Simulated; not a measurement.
# Na_Mg (+1) in a 72-atom cell of MgF2 (P4_2/mnm), part 2 of 2

One charge state (+1) of a substitutional impurity in MgF2 (P4_2/mnm), run in a cell of 72 host atoms with 1 Mg taken out and 1 Na put in.

Plane-wave PAW DFT, PBEsol; relaxation and single points of a defect supercell at fixed charge in a uniform background.

So far: Set-up; Relaxing the atoms, PBEsol.

## (3) Single point on the relaxed structure

Level of this step: plane-wave PAW DFT, PBEsol; single point of a charged defect supercell on the structure relaxed with PBEsol; PAW set soft_1.

The relaxed structure is kept and the sampling changed to a 2×2×2 shifted mesh. This run also reports how far each state near the gap is spread.

The sampling is now a 2×2×2 shifted mesh.

Contents of qp1.point/input.yaml:

```yaml
crystal:
  checkpoint: "../qp1.relax.run"
  host: checkpoint
total_charge: 1
basis:
  ecutwfc: 420
  xc_grid: 2
hamiltonian:
  xc: pbesol
  pseudopotentials: { kind: paw, paw: { folder: soft_1 }, xc_functional: pbe }
kpoints:
  mp_grid: { grid: [2, 2, 2], shift: [0.5, 0.5, 0.5] }
scf:
  occupations: { method: fermi_dirac, width: 0.01 }
  max_iter: 100
output:
  forces: true
  eigenvalues: true
  charged_corrections:
    epsilon: [2.03, 2.03, 2.06]
    static_epsilon: [5.73, 5.73, 4.84]
    defect_position: [0.5, 0.5, 0.666667]
  eigenstates: { localisation: true }
  populations: true
  band_densities: [{ bands: [v1, v1] }, { bands: [c1, c1] }]
  write_density: true
  write_potential: true
  volumetric_format: npy
  elf: true
checkpoint:
  read: "../qp1.relax.run"
  write: "../qp1.point.run"
  compress: false
  write_wavefunctions: false
  write_every: 100000
```

Started as:

```sh
dft run input.yaml --threads 4 --pin off --max-ram 15073MiB --backend cpu --events-out ev --progress --plain --runs-dir out
```

Numbers of over 12 decimals in the logs are rounded to 6 here.

Output:

```text
[...]
crystal.checkpoint: the structure is that of <dir>, a `relax` run, at its step 5: its result, under pbesol at a charge of 1 e; 72 atoms read, 0 with a starting moment; crystal.structure_sha256 for this input is
[...]
Crystal: 72 atoms, lattice volume = 791.292 Å³
Basis set: ecut = 420 eV, 15483 PW (Γ), exchange–correlation on 128×128×128 points (8 copies of the dense FFT grid, shifted against one another)
Bands: 359, of which v1, the nominal top of the filled ones, is band 287 counted from 1 (286 counted from 0)
Symmetry: 1 space group operations
[...]
k-points: 4 of 8 (time reversal used)
[...]
SCF iter  13: F=-83990.371510 eV  HF=-83990.371511 eV  |F-HF|=7.31e-8  |Δ(HF+E_count)|=   7.67e-9  Δρ=3.36e-6  dr2=8.73e-8  ethr=1.74e-11  ⟨swp⟩=6.0  Hψ=7878  notcnv=0
SCF 1 converged in 13 iterations: F = -83990.371510 eV  dr2 = 8.73e-8
[...]
SCF converged after 13 iterations
Free energy (F): -83990.371510 eV
[...]
Internal energy: -83990.371208 eV  (E = F + TS)
E sigma→0 (E₀):  -83990.371359 eV
Entropy (-TS):   -0.000303 eV (-0.004 meV/atom)
Fermi energy:    1.883634 eV
[...]
--- Forces (eV/Å), atoms counted from 1 ---
  atom   1  Mg    -0.00158624     0.00081985    -0.00831847
  atom   2  Mg     0.00438023     0.00199055     0.00710543
  [... 12 atoms left out ...]
  atom  15  F     -0.00258515    -0.00114153     0.00492619
  [... 12 atoms left out ...]
  atom  28  F     -0.01542300    -0.00649181     0.00164499
  [... 5 atoms left out ...]
  atom  34  F      0.00657197     0.01541636    -0.00152451
  [... 13 atoms left out ...]
  atom  48  F     -0.00480905    -0.01678773     0.00081698
  [... 4 atoms left out ...]
  atom  53  F      0.00081815     0.00522162    -0.00127438
  atom  54  F      0.01716205     0.00490045    -0.00020460
  [... 1 atom left out ...]
  atom  56  Mg    -0.00955141    -0.00884945     0.00584846
  [... 5 atoms left out ...]
  atom  62  Mg     0.00918840     0.01064581    -0.00659321
  [... 5 atoms left out ...]
  atom  68  Na     0.00068010     0.00011129    -0.00019300
  [... 2 atoms left out ...]
  atom  71  F      0.00385416     0.00370538    -0.00433497
  [... 1 atom left out ...]
  max |Σ_I F_I| component: 4.52e-5 eV/Å
[...]
F Makov-Payne    = n/a  (the rows are of the electrons' constant alone; dft place-levels tells what screens the charge)
[...]
--- Band table (eV) ---
[...]
[... further k-points left out ...]
--- Löwdin populations: 72 sites ---
  site symbol       q [e]
     0     Mg      8.3410
     1     Mg      8.3411
  [... 12 atoms left out ...]
    14      F      7.6981
  [... 12 atoms left out ...]
    27      F      7.6929
  [... 5 atoms left out ...]
    33      F      7.6929
  [... 13 atoms left out ...]
    47      F      7.6929
  [... 4 atoms left out ...]
    52      F      7.7481
    53      F      7.6928
  [... 1 atom left out ...]
    55     Mg      8.3362
  [... 5 atoms left out ...]
    61     Mg      8.3362
  [... 5 atoms left out ...]
    67     Na      8.2339
  [... 2 atoms left out ...]
    70      F      7.6978
  [... 1 atom left out ...]
  spilling = 0.004011 (of n_electrons = 574.000000)
--- Band densities, each state counted as filled ---
  window                                       electrons  max residual (eV)  cut levels
  bands: [v1, v1]                               2.000000             2.3e-9           0
  bands: [c1, c1]                               2.000000             1.1e-6           0
```

The job ended after 2.1 min (4 threads of Arm Neoverse V1, shared host; peak memory 4.9 GiB; 8.3 min of CPU time).

Under PBEsol at a 2×2×2 shifted mesh the largest force component on this structure is 0.02 eV/Å.

States next to the filling edge at the first k-point, on the run's own zero (eigenstates.tsv). The participation number counts the atoms that a state is spread over, of 72; bands count from 0.

| spin | band | energy (eV) | occupation | participation | largest share on | share |
| --- | --- | --- | --- | --- | --- | --- |
| both | 281 | 1.703 | 2.00 | 24.3 | F28 | 0.08 |
| both | 282 | 1.708 | 2.00 | 17.3 | F54 | 0.10 |
| both | 283 | 1.724 | 2.00 | 20.1 | F34 | 0.10 |
| both | 284 | 1.794 | 2.00 | 18.4 | F28 | 0.10 |
| both | 285 | 1.796 | 2.00 | 17.5 | F48 | 0.12 |
| both | 286 | 1.812 | 2.00 | 12.0 | F71 | 0.18 |
| both | 287 | 1.954 | 0.00 | 35.7 | F28 | 0.06 |
| both | 288 | 9.698 | 0.00 | 69.9 | F11 | 0.02 |
| both | 289 | 10.877 | 0.00 | 55.4 | F33 | 0.03 |
| both | 290 | 10.949 | 0.00 | 53.6 | F65 | 0.03 |
| both | 291 | 11.029 | 0.00 | 58.3 | F11 | 0.03 |

Under PBEsol at the first k-point of a 2×2×2 shifted mesh, the highest filled state is spread over 12 of 72 atoms, and the lowest empty one, 0.14 eV above it, is spread over 36 of 72 atoms.

Löwdin populations of the atoms near the centre, and their excess over far atoms of the same element, which can also hold differences between inequivalent host sites (the log counts sites from 0):

| atom | distance from the centre (Å) | electrons | excess |
| --- | --- | --- | --- |
| Na68 | 0.01 | 8.234 | - |
| F15 | 2.12 | 7.698 | -0.054 |
| F71 | 2.12 | 7.698 | -0.054 |
| F54 | 2.19 | 7.693 | -0.059 |
| F48 | 2.20 | 7.693 | -0.059 |
| F34 | 2.20 | 7.693 | -0.059 |
| F28 | 2.20 | 7.693 | -0.059 |
| Mg56 | 3.07 | 8.336 | -0.005 |

Smooth density of the highest filled band in the ab plane at fractional z = 0.667, through the centre, with atoms of Mg and F and Na within 0.45 Å of it.

Ten steps, logarithmic in the rise over the least value, from '_' (0.00 Å⁻³) to '@' (0.38 Å⁻³), each cell a mean:
```
____________________________________________________
________________..::______________________......____
______________..====..__________________..--==--..__
________________::++::__________________..==++==..__
________________::==::__________....______----::____
__________________....______..::----::______..______
____....____________________::==####++::____________
____::==----..______________::++@@@@%%++::__________
____::======..______________..==##@@@@++::__________
________::::__________________::==****==..__________
________________________________..::::..____________
____________________________________________________
______________......________________________________
____________::--++==::____________________..________
__________..--**@@##==::________________::==::::..__
__________..--##@@@@##==..______________::======..__
____________::++##@@##==..________________..::--..__
______________::==++==::____________________________
______::::..____..::....______..::::..______________
____::==++--__________________..====..______________
____::==++--..__________________--++::______________
____..----..____________________::--::______________
__________________________________..________________
____________________________________________________
```
Columns run along a (9.3 Å), rows up along b (9.3 Å). Atoms in or near the plane, at fractional coordinates: Mg at (0.00, 0.00), F at (0.34, 0.34), F at (0.15, 0.15), Mg at (0.00, 0.50), F at (0.35, 0.85), F at (0.15, 0.65), Mg at (0.50, 0.00), F at (0.85, 0.35), F at (0.65, 0.15), Na at (0.50, 0.50), F at (0.85, 0.85), F at (0.66, 0.66).

Smooth density of the lowest empty band in the ab plane at fractional z = 0.667, through the centre, with atoms of Mg and F and Na within 0.45 Å of it.

Ten steps, logarithmic in the rise over the least value, from '_' (0.00 Å⁻³) to '@' (0.18 Å⁻³), each cell a mean:
```
________________..________________________..________
______________::----..__________________::----..____
____________..==##**..________________..--##**::..__
____________..--**##**--________________--++##**--__
________________--**++::________....______::++++::__
____......______..--::..____..::==--..______::::..__
__..--==--__________________::++%%##--..____________
__::++##**==..______________::++@@@@##==::__________
__..--++##**--______________..--**@@@@**::__________
______::++==::__________________--****==..__________
________::....__________________..::--::____________
____________________________________________________
______________......______________________..________
____________::==++--..__________________::----______
__________..--##@@##::..______________..==##**::..__
__________..--##@@@@##--..____________..==####**--..
____________..--**@@##==..______________....****--..
____....______..==**++::..____......______..::::..__
__..--==--______..::::..____..--++==..______________
__..++##++::..______________..==%%**--..____________
__..--++##++::______________..--++##**::____________
______--++==::__________________--++==::____________
______..::..____________________..::....____________
____________________________________________________
```
Columns run along a (9.3 Å), rows up along b (9.3 Å). Atoms in or near the plane, at fractional coordinates: Mg at (0.00, 0.00), F at (0.34, 0.34), F at (0.15, 0.15), Mg at (0.00, 0.50), F at (0.35, 0.85), F at (0.15, 0.65), Mg at (0.50, 0.00), F at (0.85, 0.35), F at (0.65, 0.15), Na at (0.50, 0.50), F at (0.85, 0.85), F at (0.66, 0.66).

ELF in the ab plane at fractional z = 0.667, through the centre, with atoms of Mg and F and Na within 0.45 Å of it. It is the smooth field of the valence electrons, not physical close to the nuclei.

Values, 13 rows by 16 columns, each cell a mean:
```
0.24 0.07 0.02 0.02 0.27 0.51 0.33 0.20 0.23 0.07 0.02 0.02 0.27 0.54 0.36 0.20
0.02 0.02 0.02 0.11 0.68 0.70 0.76 0.35 0.03 0.02 0.02 0.09 0.66 0.70 0.76 0.39
0.02 0.05 0.12 0.10 0.52 0.74 0.73 0.33 0.02 0.06 0.17 0.12 0.43 0.73 0.73 0.34
0.11 0.58 0.72 0.56 0.15 0.22 0.19 0.04 0.10 0.56 0.73 0.67 0.22 0.17 0.16 0.03
0.19 0.76 0.66 0.76 0.32 0.02 0.01 0.01 0.11 0.67 0.70 0.75 0.39 0.02 0.02 0.02
0.19 0.32 0.64 0.52 0.12 0.01 0.05 0.36 0.38 0.21 0.53 0.48 0.11 0.01 0.02 0.15
0.25 0.12 0.05 0.03 0.05 0.11 0.13 0.49 0.45 0.30 0.02 0.03 0.07 0.17 0.09 0.27
0.11 0.03 0.02 0.08 0.53 0.72 0.47 0.20 0.27 0.06 0.01 0.08 0.54 0.75 0.65 0.19
0.02 0.02 0.02 0.19 0.73 0.65 0.77 0.33 0.01 0.01 0.02 0.12 0.68 0.67 0.76 0.43
0.03 0.26 0.40 0.20 0.37 0.65 0.52 0.14 0.04 0.29 0.45 0.25 0.25 0.57 0.51 0.15
0.22 0.74 0.70 0.71 0.19 0.06 0.03 0.01 0.20 0.73 0.70 0.73 0.25 0.04 0.03 0.01
0.14 0.65 0.74 0.72 0.21 0.02 0.02 0.04 0.13 0.61 0.74 0.72 0.23 0.02 0.02 0.04
0.25 0.16 0.32 0.22 0.03 0.02 0.04 0.25 0.25 0.15 0.29 0.21 0.03 0.02 0.03 0.26
```
Columns run along a (9.3 Å), rows up along b (9.3 Å). Atoms in or near the plane, at fractional coordinates: Mg at (0.00, 0.00), F at (0.34, 0.34), F at (0.15, 0.15), Mg at (0.00, 0.50), F at (0.35, 0.85), F at (0.15, 0.65), Mg at (0.50, 0.00), F at (0.85, 0.35), F at (0.65, 0.15), Na at (0.50, 0.50), F at (0.85, 0.85), F at (0.66, 0.66).

From the caveats of place-levels on the PBEsol run of this state at a 2×2×2 shifted mesh, each cut to its opening words:

- charge +1: it parts from the run at its places by a charge that spreads by about 4.3 Å along one vector (1.6 Å or more is wide), by its potential at epsilon [2.03, 2.03, [...]
- charge +1: a band-filling correction moves a carrier to the host's band edge, which changes its energy by -0.313 eV
- charge +1: its alignment with the host at atomic sites is doubtful: the mean over the far sites moves by +0.0606 eV from their farther parts to their nearer, more than [...]

## (4) Summary of results

* charge: +1
* total moment: none, the run has no spin polarisation
* energy gained in the first finished relaxation of this state as set up: 1.59 eV, from the randomly displaced start
* largest displacement from the ideal sites: 0.20 Å
* neighbours of Na68: F 2.12, F 2.12, F 2.20, F 2.20, F 2.20, F 2.20 Å
* move of Na68 off its site: 0.00 Å
* highest filled state at the first k-point: spread over 12 of 72 atoms
* lowest empty state at the first k-point: 0.14 eV above it, spread over 36 of 72 atoms

What this shows: At charge +1 the cell relaxes by 1.59 eV from its start (a figure that depends in part on that start) in its first finished relaxation; after the last one (PBEsol) atoms stand up to 0.20 Å from the ideal sites; at the first k-point the highest filled state is spread over 12 of 72 atoms and the lowest empty one lies 0.14 eV above it. place-levels (PBEsol) holds charge +1 at 0 μB (lowest) and 2 μB (0.07 eV over the lowest), and puts (+1/0) at 0.00 eV (with band filling) above the valence top, with a gap of 6.89 eV. The energy fell by 1.589 eV from the randomly displaced start; against the sites as typed, F28 ends farthest off, by 0.20 Å, once the mean shift is taken out. Against a neutral run at the same places, place-levels reads the difference in charge as wide (4.32 Å where it is widest against the cell, wide from 1.59 Å); the carrier so read can be that of either run. Under PBEsol at a 2×2×2 shifted mesh, the place-levels run that reads this state adds a band-filling term of -0.31 eV, which it does where it finds carriers beyond a band edge of the host. What this leaves open: PBEsol makes the gap too small and tends to spread out bound carriers.

[Logs are printed without paths, hosts, clocks, repeated set-up lines and the standing remarks that a program may print on its own settings, such as how far it seeks lower states.]

[Hosts, paths, dates, database ids (printed as entryN), source tags and the programs' standing remarks are cut or masked in the printed files.]

[A defect's name tells the site on which it was built; relaxed atoms can leave that site.]

[For some hosts the program warned that the k-mesh of the response run may be too coarse for force constants and the static dielectric constant; such warnings are not shown here.]
